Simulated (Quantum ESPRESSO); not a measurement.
# Bands by layer and vacuum level of the (110) face of bcc Na (6-atom slab), part 4 of 9

How far below the vacuum do the levels of the (110) face of bcc Na (6-atom slab) lie, and where along the normal do they sit?

Quantum ESPRESSO 7.5; DFT, PBEsol, plane waves, ultrasoft GBRV pseudopotentials, scalar-relativistic.

So far, work function, upper face (eV): step 5 (planar potential and vacuum level) 2.80.

## (7) Bands by layer

The bands are solved at chosen points on the fixed potential, and their plane-wave coefficients give each state's share by layer.

Contents of bands.in:

```
&control
  calculation = 'bands'
  prefix = 'pes'
  outdir = './tmp'
  pseudo_dir = './pp'
  verbosity = 'high'
/
&system
  ibrav = 0
  nat = 6
  ntyp = 1
  ecutwfc = 40.0
  ecutrho = 200.0
  occupations = 'smearing'
  nbnd = 41
  smearing = 'fd'
  degauss = 0.00367
/
&electrons
  conv_thr = 3.6e-08
  mixing_beta = 0.3
  electron_maxstep = 120
  mixing_mode = 'local-TF'
  diago_full_acc = .true.
/
ATOMIC_SPECIES
Na 22.9898 na_pbesol_v1.5.uspp.F.UPF
CELL_PARAMETERS angstrom
 3.708320940 0.000000000 0.000000000
 -4.944426690 3.496238360 0.000000000
 0.000000000 0.000000000 28.139158360
ATOMIC_POSITIONS crystal
Na 1.000000000 1.000000000 0.766175010
Na 1.000000000 0.500000000 0.661896100
Na 1.000000000 1.000000000 0.553801030
Na 1.000000000 0.500000000 0.446198970
Na 1.000000000 1.000000000 0.338103900
Na 1.000000000 0.500000000 0.233825000
K_POINTS crystal
40
 0.50000000 0.00000000 0.00000000 1
 0.45833333 0.00000000 0.00000000 1
 0.41666667 0.00000000 0.00000000 1
 0.37500000 0.00000000 0.00000000 1
 0.33333333 0.00000000 0.00000000 1
 0.29166667 0.00000000 0.00000000 1
 ! [... 32 more points ...]
 0.05000000 0.05000000 0.00000000 1
 0.02500000 0.02500000 0.00000000 1
```

Command:

```sh
OMP_NUM_THREADS=1 mpirun -n 4 pw.x -nk 4 -in bands.in > bands.out
```

What it wrote:

```text
[banner, memory and clock lines left out]
Program PWSCF v.7.5 starts

          URL

     Atomic positions and unit cell read from directory:
     ./tmp/pes.save/

     Message from routine setup:
     using ibrav=0 with symmetry is DISCOURAGED, use correct ibrav instead

     G-vector sticks info

     bravais-lattice index     =            0
     lattice parameter (alat)  =       7.0077  a.u.
     unit-cell volume          =    2461.9887 (a.u.)^3
     number of atoms/cell      =            6
     number of atomic types    =            1
     number of electrons       =        54.00
     number of Kohn-Sham states=           41
     kinetic-energy cutoff     =      40.0000  Ry
     charge density cutoff     =     200.0000  Ry
     Exchange-correlation= SLA  PW   PSX  PSC
                           (   1   4  10   8   0   0   0)

     celldm(1)=   7.007711  celldm(2)=   0.000000  celldm(3)=   0.000000
     celldm(4)=   0.000000  celldm(5)=   0.000000  celldm(6)=   0.000000

     crystal axes: (cart. coord. in units of alat)
               a(1) = (   1.000000   0.000000   0.000000 )
               a(2) = (  -1.333333   0.942809   0.000000 )
               a(3) = (   0.000000   0.000000   7.588113 )

     reciprocal axes: (cart. coord. in units 2 pi/alat)
               b(1) = (  1.000000  1.414213 -0.000000 )
               b(2) = (  0.000000  1.060660  0.000000 )
               b(3) = (  0.000000 -0.000000  0.131785 )

     PseudoPot. # 1 for Na read from file:
     ./pp/na_pbesol_v1.5.uspp.F.UPF
     Pseudo is Ultrasoft, Zval =  9.0
     Generated by new atomic code, or converted to UPF format
     Using radial grid of  819 points,  5 beta functions with:
                l(1) =   0
                l(2) =   0
                l(3) =   1
                l(4) =   1
                l(5) =   2
     Q(r) pseudized with  8 coefficients,  rinner =    1.250   1.250   1.250
                                                       1.250   1.250

     atomic species   valence    mass     pseudopotential
     Na                9.00    22.98980     Na( 1.00)

      4 Sym. Ops., with inversion, found ( 2 have fractional translation)

                                    s                        frac. trans.

      isym =  1     identity

 cryst.   s( 1) = (     1          0          0      )
                  (     0          1          0      )
                  (     0          0          1      )

 cart.    s( 1) = (  1.0000000 -0.0000000  0.0000000 )
                  (  0.0000000  1.0000000  0.0000000 )
                  (  0.0000000  0.0000000  1.0000000 )

      isym =  2     180 deg rotation - cart. axis [0,0,1]

 cryst.   s( 2) = (    -1          0          0      )
                  (     0         -1          0      )
                  (     0          0          1      )

 cart.    s( 2) = ( -1.0000000  0.0000000  0.0000000 )
                  (  0.0000000 -1.0000000  0.0000000 )
                  (  0.0000000  0.0000000  1.0000000 )

      isym =  3     inversion

 cryst.   s( 3) = (    -1          0          0      )    f =(  0.0000000 )
                  (     0         -1          0      )       (  0.5000000 )
                  (     0          0         -1      )       ( -0.0000000 )

 cart.    s( 3) = ( -1.0000000  0.0000000  0.0000000 )    f =( -0.6666665 )
                  (  0.0000000 -1.0000000  0.0000000 )       (  0.4714045 )
                  (  0.0000000  0.0000000 -1.0000000 )       ( -0.0000001 )

      isym =  4     inv. 180 deg rotation - cart. axis [0,0,1]

 cryst.   s( 4) = (     1          0          0      )    f =(  0.0000000 )
                  (     0          1          0      )       (  0.5000000 )
                  (     0          0         -1      )       ( -0.0000000 )

 cart.    s( 4) = (  1.0000000 -0.0000000  0.0000000 )    f =( -0.6666665 )
                  (  0.0000000  1.0000000  0.0000000 )       (  0.4714045 )
                  (  0.0000000  0.0000000 -1.0000000 )       ( -0.0000001 )

   Cartesian axes

     site n.     atom                  positions (alat units)
         1        Na     tau(   1) = (  -0.3333330   0.9428090   5.8138226  )
         2        Na     tau(   2) = (   0.3333335   0.4714045   5.0225424  )
         3        Na     tau(   3) = (  -0.3333330   0.9428090   4.2023048  )
         4        Na     tau(   4) = (   0.3333335   0.4714045   3.3858082  )
         5        Na     tau(   5) = (  -0.3333330   0.9428090   2.5655706  )
         6        Na     tau(   6) = (   0.3333335   0.4714045   1.7742905  )

   Crystallographic axes

     site n.     atom                  positions (cryst. coord.)
         1        Na     tau(   1) = (  1.0000000  1.0000000  0.7661750  )
         2        Na     tau(   2) = (  1.0000000  0.5000000  0.6618961  )
         3        Na     tau(   3) = (  1.0000000  1.0000000  0.5538010  )
         4        Na     tau(   4) = (  1.0000000  0.5000000  0.4461990  )
         5        Na     tau(   5) = (  1.0000000  1.0000000  0.3381039  )
         6        Na     tau(   6) = (  1.0000000  0.5000000  0.2338250  )

     number of k points=    40  Fermi-Dirac smearing, width (Ry)=  0.0037
                       cart. coord. in units 2pi/alat
        k(    1) = (   0.5000000   0.7071066   0.0000000), wk =   0.0500000
        k(    2) = (   0.4583333   0.6481811   0.0000000), wk =   0.0500000
        k(    3) = (   0.4166667   0.5892555   0.0000000), wk =   0.0500000
        k(    4) = (   0.3750000   0.5303300   0.0000000), wk =   0.0500000
        k(    5) = (   0.3333333   0.4714044   0.0000000), wk =   0.0500000
        k(    6) = (   0.2916667   0.4124789   0.0000000), wk =   0.0500000
        k(    7) = (   0.2500000   0.3535533   0.0000000), wk =   0.0500000
        k(    8) = (   0.2083333   0.2946278   0.0000000), wk =   0.0500000
        k(    9) = (   0.1666667   0.2357022   0.0000000), wk =   0.0500000
        k(   10) = (   0.1250000   0.1767767   0.0000000), wk =   0.0500000
        k(   11) = (   0.0833333   0.1178511   0.0000000), wk =   0.0500000
        k(   12) = (   0.0416667   0.0589256   0.0000000), wk =   0.0500000
        k(   13) = (   0.0000000   0.0000000   0.0000000), wk =   0.0500000
        k(   14) = (   0.0000000   0.0662913   0.0000000), wk =   0.0500000
        k(   15) = (   0.0000000   0.1325825   0.0000000), wk =   0.0500000
        k(   16) = (   0.0000000   0.1988738   0.0000000), wk =   0.0500000
[...]
cryst. coord.
[...]
k(   33) = (   0.2000000   0.2000000   0.0000000), wk =   0.0500000
        k(   34) = (   0.1750000   0.1750000   0.0000000), wk =   0.0500000
        k(   35) = (   0.1500000   0.1500000   0.0000000), wk =   0.0500000
        k(   36) = (   0.1250000   0.1250000   0.0000000), wk =   0.0500000
        k(   37) = (   0.1000000   0.1000000   0.0000000), wk =   0.0500000
        k(   38) = (   0.0750000   0.0750000   0.0000000), wk =   0.0500000
        k(   39) = (   0.0500000   0.0500000   0.0000000), wk =   0.0500000
        k(   40) = (   0.0250000   0.0250000   0.0000000), wk =   0.0500000

     Dense  grid:   117637 G-vectors     FFT dimensions: (  32,  54, 240)

     Smooth grid:    83929 G-vectors     FFT dimensions: (  30,  48, 216)

     Dynamical RAM for                 wfc:       6.58 MB

     Dynamical RAM for     wfc (w. buffer):       6.58 MB

     Dynamical RAM for           str. fact:       1.79 MB

     Dynamical RAM for           local pot:       0.00 MB

     Dynamical RAM for          nlocal pot:      12.52 MB

     Dynamical RAM for                qrad:       0.81 MB

     Dynamical RAM for          rho,v,vnew:      14.88 MB

     Dynamical RAM for           G-vectors:       7.37 MB

     Dynamical RAM for          h,s,v(r/c):       0.31 MB

     Dynamical RAM for          <psi|beta>:       0.05 MB

     Dynamical RAM for                 psi:      13.16 MB

     Dynamical RAM for                hpsi:      13.16 MB

     Dynamical RAM for                spsi:      13.16 MB

     Dynamical RAM for      wfcinit/wfcrot:      13.20 MB

     Dynamical RAM for           addusdens:      51.61 MB

     The potential is recalculated from file :
     ./tmp/pes.save/charge-density

     Starting wfcs are   30 randomized atomic wfcs +   11 random wfcs

     Band Structure Calculation
     Davidson diagonalization with overlap

     Computing kpt #:     1  of    10 on this pool

     Computing kpt #:     2  of    10 on this pool

     Computing kpt #:     3  of    10 on this pool
     c_bands:  1 eigenvalues not converged

     Computing kpt #:     4  of    10 on this pool

     Computing kpt #:     5  of    10 on this pool

     Computing kpt #:     6  of    10 on this pool

     Computing kpt #:     7  of    10 on this pool

     Computing kpt #:     8  of    10 on this pool

     Computing kpt #:     9  of    10 on this pool

     Computing kpt #:    10  of    10 on this pool

     ethr =  6.67E-11,  avg # of iterations = 52.2

     End of band structure calculation

          k = 0.5000 0.7071 0.0000 ( 10536 PWs)   bands (ev):

   -53.0766 -53.0765 -52.8613 -52.8607 -52.8541 -52.8541 -25.1699 -25.1698
   -25.1696 -25.1695 -25.1573 -25.1572 -24.9621 -24.9584 -24.9537 -24.9521
   -24.9518 -24.9500 -24.9488 -24.9430 -24.9423 -24.9422 -24.9347 -24.9318
     0.7401   0.9528   1.1864   1.3655   1.4346   1.8846   1.9805   2.5078
     2.7393   3.2143   3.6196   3.9187   4.4482   4.6584   4.7035   4.9085
     4.9567

          k = 0.4583 0.6482 0.0000 ( 10556 PWs)   bands (ev):

   -53.0766 -53.0766 -52.8613 -52.8607 -52.8542 -52.8541 -25.1696 -25.1696
   -25.1694 -25.1694 -25.1574 -25.1573 -24.9616 -24.9580 -24.9539 -24.9516
   -24.9514 -24.9507 -24.9482 -24.9441 -24.9424 -24.9410 -24.9346 -24.9321
     0.7925   1.0053   1.2424   1.4180   1.4889   1.9342   2.0333   2.5401
     2.7923   3.1546   3.4188   3.6729   4.0875   4.3434   4.4099   4.5051
     4.7061

          k = 0.4167 0.5893 0.0000 ( 10578 PWs)   bands (ev):

   -53.0766 -53.0766 -52.8613 -52.8608 -52.8542 -52.8542 -25.1697 -25.1697
   -25.1681 -25.1681 -25.1576 -25.1576 -24.9601 -24.9567 -24.9544 -24.9519
   -24.9503 -24.9501 -24.9473 -24.9453 -24.9426 -24.9396 -24.9345 -24.9329
     0.9499   1.1627   1.4083   1.5758   1.6479   2.0688   2.1918   2.4122
     2.5442   2.5687   2.9515   3.4706   3.7564   3.8327   3.9312   4.4463
     4.6741

          k = 0.3750 0.5303 0.0000 ( 10586 PWs)   bands (ev):

   -53.0767 -53.0767 -52.8614 -52.8610 -52.8543 -52.8543 -25.1699 -25.1699
[...]
4.4930

          k = 0.3333 0.4714 0.0000 ( 10596 PWs)   bands (ev):

[...]
4.3207

          k = 0.2917 0.4125 0.0000 ( 10572 PWs)   bands (ev):

[...]
4.7745

          k = 0.2500 0.3536 0.0000 ( 10538 PWs)   bands (ev):

[...]
4.6537

          k = 0.2083 0.2946 0.0000 ( 10536 PWs)   bands (ev):

[...]
5.0812

          k = 0.1667 0.2357 0.0000 ( 10496 PWs)   bands (ev):

[...]
5.4117

          k = 0.1250 0.1768 0.0000 ( 10488 PWs)   bands (ev):

[...]
6.0655

          k = 0.0833 0.1179 0.0000 ( 10480 PWs)   bands (ev):

[...]
7.0277

          k = 0.0417 0.0589 0.0000 ( 10433 PWs)   bands (ev):

[...]
7.6193

          k = 0.0000 0.0000 0.0000 ( 10449 PWs)   bands (ev):

[...]
8.1831

          k = 0.0000 0.0663 0.0000 ( 10457 PWs)   bands (ev):

[...]
7.6123

          k = 0.0000 0.1326 0.0000 ( 10476 PWs)   bands (ev):

[...]
7.1867

          k = 0.0000 0.1989 0.0000 ( 10474 PWs)   bands (ev):

[...]
6.1307

[...]
k = 0.2000 0.4950 0.0000 ( 10564 PWs)   bands (ev):

[...]
4.6813

          k = 0.1750 0.4331 0.0000 ( 10556 PWs)   bands (ev):

[...]
4.8349

          k = 0.1500 0.3712 0.0000 ( 10527 PWs)   bands (ev):

[...]
5.1557

          k = 0.1250 0.3094 0.0000 ( 10501 PWs)   bands (ev):

[...]
5.4414

          k = 0.1000 0.2475 0.0000 ( 10488 PWs)   bands (ev):

[...]
5.9271

          k = 0.0750 0.1856 0.0000 ( 10490 PWs)   bands (ev):

[...]
6.3161

          k = 0.0500 0.1237 0.0000 ( 10473 PWs)   bands (ev):

[...]
-24.9360 -24.9359 -24.9353 -24.9352 -24.9336 -24.9321 -24.9285 -24.9285
    -2.9370  -2.6939  -2.2399  -1.5841  -0.7942   0.0932   0.8460   2.0293
     2.4805   3.5970   3.6256   5.4303   5.4853   6.1259   6.3463   6.7656
     7.3088

          k = 0.0250 0.0619 0.0000 ( 10444 PWs)   bands (ev):

   -53.0779 -53.0779 -52.8627 -52.8620 -52.8555 -52.8555 -25.1735 -25.1734
   -25.1471 -25.1470 -25.1451 -25.1451 -24.9566 -24.9474 -24.9425 -24.9397
   -24.9364 -24.9349 -24.9349 -24.9337 -24.9324 -24.9321 -24.9275 -24.9275
    -3.0871  -2.8434  -2.3885  -1.7313  -0.9399  -0.0505   0.7083   1.8889
     2.3376   3.4595   3.4915   5.3200   5.3636   7.2000   7.4121   7.5609
     7.6149

     XML data file, pseudopotentials, collected wavefunctions

                                        0.00s GPU  (     638 calls)
```

It took 76 s on 4 MPI ranks of Arm Neoverse V1, shared host.

A(k,E), total over k along the path and E. Zero: Fermi level.

Ten even steps from '0' (0.0 eV⁻¹) to '9' (7.1 eV⁻¹), each cell a mean:
```
335632000233432200644321001334
363512222233135322333422222242
569320222024444112234101221144
676111000114442110334110000124
533212212123133222163212112123
002221111212752111243111111115
000211222112742221323211221125
000221101123023223302212002122
000122121121003333000321221220
000031222220000110000222222220
000013211320000000000132112300
000002333300000000000013333100
000000243000000000000001431000
000000000000000000000000000000
000000000000000000000000000000
000000000000000000000000000000
000000000000000000000000000000
000000000000000000000000000000
000000000000000000000000000000
000000000000000000000000000000
000000000000000000000000000000
000000000000000000000000000000
```
Columns: k along the path (Å⁻¹) from 0 to 5.53 (not evenly spaced); rows upwards: E (eV) from -7.7 to 3.18.

A(k,E), top over k along the path and E. Zero: Fermi level.

Ten even steps from '0' (0.00 eV⁻¹) to '9' (1.26 eV⁻¹), each cell a mean:
```
446732000234743201756321001336
474412222335156332344423223252
679320333034545113245212331154
665122000114642221343220000236
322312322223243222263223223222
001322111212852112333122112226
000211233123432332312222331224
000122101223013333202312012131
000132121231002332000321221320
000022323220000000000132222310
000003212310000000000023123200
000001333200000000000013333000
000000121000000000000000220000
000000000000000000000000000000
000000000000000000000000000000
000000000000000000000000000000
000000000000000000000000000000
000000000000000000000000000000
000000000000000000000000000000
000000000000000000000000000000
000000000000000000000000000000
000000000000000000000000000000
```
Columns: k along the path (Å⁻¹) from 0 to 5.53 (not evenly spaced); rows upwards: E (eV) from -7.7 to 3.18.

A(k,E), middle over k along the path and E. Zero: Fermi level.

Ten even steps from '0' (0.00 eV⁻¹) to '9' (1.09 eV⁻¹), each cell a mean:
```
445521000023222200433310000123
254511000133134211333311001241
579410111012534001234101111024
787111000115242110335110000134
543211111113233222163211111122
102221010112751110242110001115
000211111113842111324120110216
000212101213033443302212002131
000131121021003223000211221220
000032101221000220000231111320
000014312320000000000133113300
000002232300000000000022333100
000000343000000000000002441000
000000000000000000000000000000
000000000000000000000000000000
000000000000000000000000000000
000000000000000000000000000000
000000000000000000000000000000
000000000000000000000000000000
000000000000000000000000000000
000000000000000000000000000000
000000000000000000000000000000
```
Columns: k along the path (Å⁻¹) from 0 to 5.53 (not evenly spaced); rows upwards: E (eV) from -7.7 to 3.18.

Peaks of A(k,E) at the labelled points: for each region the eleven nearest the zero at most, each over 6 % of that point's highest, and the highest may be left out; weight and spread sum the levels within three half widths or 0.3 eV, so near peaks share levels. Peaks of the spectral function, the first 40 of 96 rows:

| point | weight on | E (eV) | A (1/eV) | weight near the peak | rms spread of levels (eV) |
| --- | --- | --- | --- | --- | --- |
| (½,0) | total | 0.8 | 4.757 | 2 | 0.106 |
| (½,0) | total | 1.02 | 5.211 | 3 | 0.182 |
| (½,0) | total | 1.26 | 5.68 | 4 | 0.186 |
| (½,0) | total | 1.46 | 7.615 | 3 | 0.105 |
| (½,0) | total | 1.98 | 6.279 | 2 | 0.048 |
| (½,0) | total | 2.58 | 4.685 | 2 | 0.116 |
| (½,0) | total | 2.8 | 4.699 | 2 | 0.116 |
| (½,0) | top | 0.82 | 0.412 | 0.251 | 0.095 |
| (½,0) | top | 1.02 | 0.852 | 0.312 | 0.144 |
| (½,0) | top | 1.44 | 1.465 | 0.464 | 0.078 |
| (½,0) | top | 1.98 | 1.404 | 0.452 | 0.048 |
| (½,0) | top | 2.58 | 1.051 | 0.43 | 0.116 |
| (½,0) | top | 2.8 | 0.961 | 0.43 | 0.116 |
| (½,0) | middle | 0.8 | 1.089 | 0.272 | 0.049 |
| (½,0) | middle | 1.26 | 1.319 | 0.576 | 0.105 |
| (½,0) | middle | 1.42 | 1.366 | 0.561 | 0.092 |
| (½,0) | middle | 1.96 | 1.243 | 0.338 | 0.038 |
| (½,0) | middle | 2.58 | 0.381 | 0.263 | 0.098 |
| (½,0) | middle | 2.8 | 0.874 | 0.263 | 0.098 |
| Γ | total | -3.08 | 4.414 | 2 | 0.122 |
| Γ | total | -2.84 | 4.495 | 2 | 0.122 |
| Γ | total | -2.38 | 4.222 | 1 | 0 |
| Γ | total | -1.72 | 4.128 | 1 | 0 |
| Γ | total | -0.92 | 4.068 | 1 | 0 |
| Γ | total | -0.04 | 4.081 | 1 | 0 |
| Γ | total | 0.72 | 4.064 | 1 | 0 |
| Γ | total | 1.9 | 4.144 | 1 | 0 |
| Γ | total | 2.36 | 4.119 | 1 | 0 |
| Γ | top | -3.06 | 0.35 | 0.246 | 0.108 |
| Γ | top | -2.84 | 0.768 | 0.246 | 0.108 |
| Γ | top | -2.38 | 0.976 | 0.235 | 0 |
| Γ | top | -1.72 | 0.944 | 0.23 | 0 |
| Γ | top | -0.92 | 0.854 | 0.209 | 0 |
| Γ | top | -0.04 | 0.993 | 0.244 | 0 |
| Γ | top | 0.72 | 1.021 | 0.252 | 0 |
| Γ | top | 1.9 | 1.029 | 0.251 | 0 |
| Γ | top | 2.36 | 0.674 | 0.16 | 0 |
| Γ | middle | -3.08 | 1.061 | 0.277 | 0.056 |
| Γ | middle | -2.38 | 1.099 | 0.271 | 0 |
| Γ | middle | -1.72 | 0.273 | 0.061 | 0 |

States with weight above 0.08 nearest the zero at (½,0) of the zone, within the window kept, -3.1 to 3.2 eV (levels that the program groups as degenerate share a row):

| E (eV) | weight, total | weight, top | weight, middle |
| --- | --- | --- | --- |
| 0.80 | 1.00 | 0.07 | 0.26 |
| 1.01 | 1.00 | 0.18 | 0.01 |
| 1.25 | 1.00 | 0.06 | 0.27 |
| 1.43 | 1.00 | 0.23 | 0.28 |
| 1.50 | 1.00 | 0.17 | 0.01 |
| 1.95 | 1.00 | 0.23 | 0.27 |
| 2.04 | 1.00 | 0.22 | 0.06 |
| 2.57 | 1.00 | 0.23 | 0.06 |
| 2.80 | 1.00 | 0.20 | 0.20 |

States with weight above 0.08 nearest the zero at Γ of the zone, within the window kept, -3.1 to 3.2 eV (levels that the program groups as degenerate share a row):

| E (eV) | weight, total | weight, top | weight, middle |
| --- | --- | --- | --- |
| -3.08 | 1.00 | 0.07 | 0.26 |
| -2.83 | 1.00 | 0.18 | 0.01 |
| -2.38 | 1.00 | 0.23 | 0.27 |
| -1.72 | 1.00 | 0.23 | 0.06 |
| -0.93 | 1.00 | 0.21 | 0.20 |
| -0.04 | 1.00 | 0.24 | 0.08 |
| 0.72 | 1.00 | 0.25 | 0.12 |
| 1.90 | 1.00 | 0.25 | 0.13 |
| 2.35 | 1.00 | 0.16 | 0.03 |

States with weight above 0.08 nearest the zero at (0,½) of the zone, within the window kept, -3.1 to 3.2 eV (levels that the program groups as degenerate share a row):

| E (eV) | weight, total | weight, top | weight, middle |
| --- | --- | --- | --- |
| 0.00 | 2.00 | 0.13 | 0.52 |
| 0.23 | 2.00 | 0.35 | 0.04 |
| 0.63 | 2.00 | 0.48 | 0.51 |
| 1.40 | 2.00 | 0.44 | 0.15 |
| 2.13 | 2.00 | 0.41 | 0.42 |
| 3.00 | 2.00 | 0.52 | 0.14 |

States with weight above 0.08 nearest the zero at (½,½) of the zone, within the window kept, -3.1 to 3.2 eV (levels that the program groups as degenerate share a row):

| E (eV) | weight, total | weight, top | weight, middle |
| --- | --- | --- | --- |
| 0.00 | 2.00 | 0.13 | 0.52 |
| 0.23 | 2.00 | 0.35 | 0.04 |
| 0.63 | 2.00 | 0.48 | 0.51 |
| 1.40 | 2.00 | 0.44 | 0.15 |
| 2.13 | 2.00 | 0.41 | 0.42 |
| 3.00 | 2.00 | 0.52 | 0.14 |

(Continued in part 5 of 9.)

[Logs are printed without paths, hosts, clocks, repeated set-up lines and the standing remarks that a program may print on its own settings, such as how far it seeks lower states.]

[Hosts, paths, dates, database ids (printed as entryN), source tags and the programs' standing remarks are cut or masked in the printed files.]

[Maps of the electrostatic potential energy from the unnamed code leave out the sawtooth potential of an applied field or a dipole correction, so their vacuum need not be flat; work functions include it.]
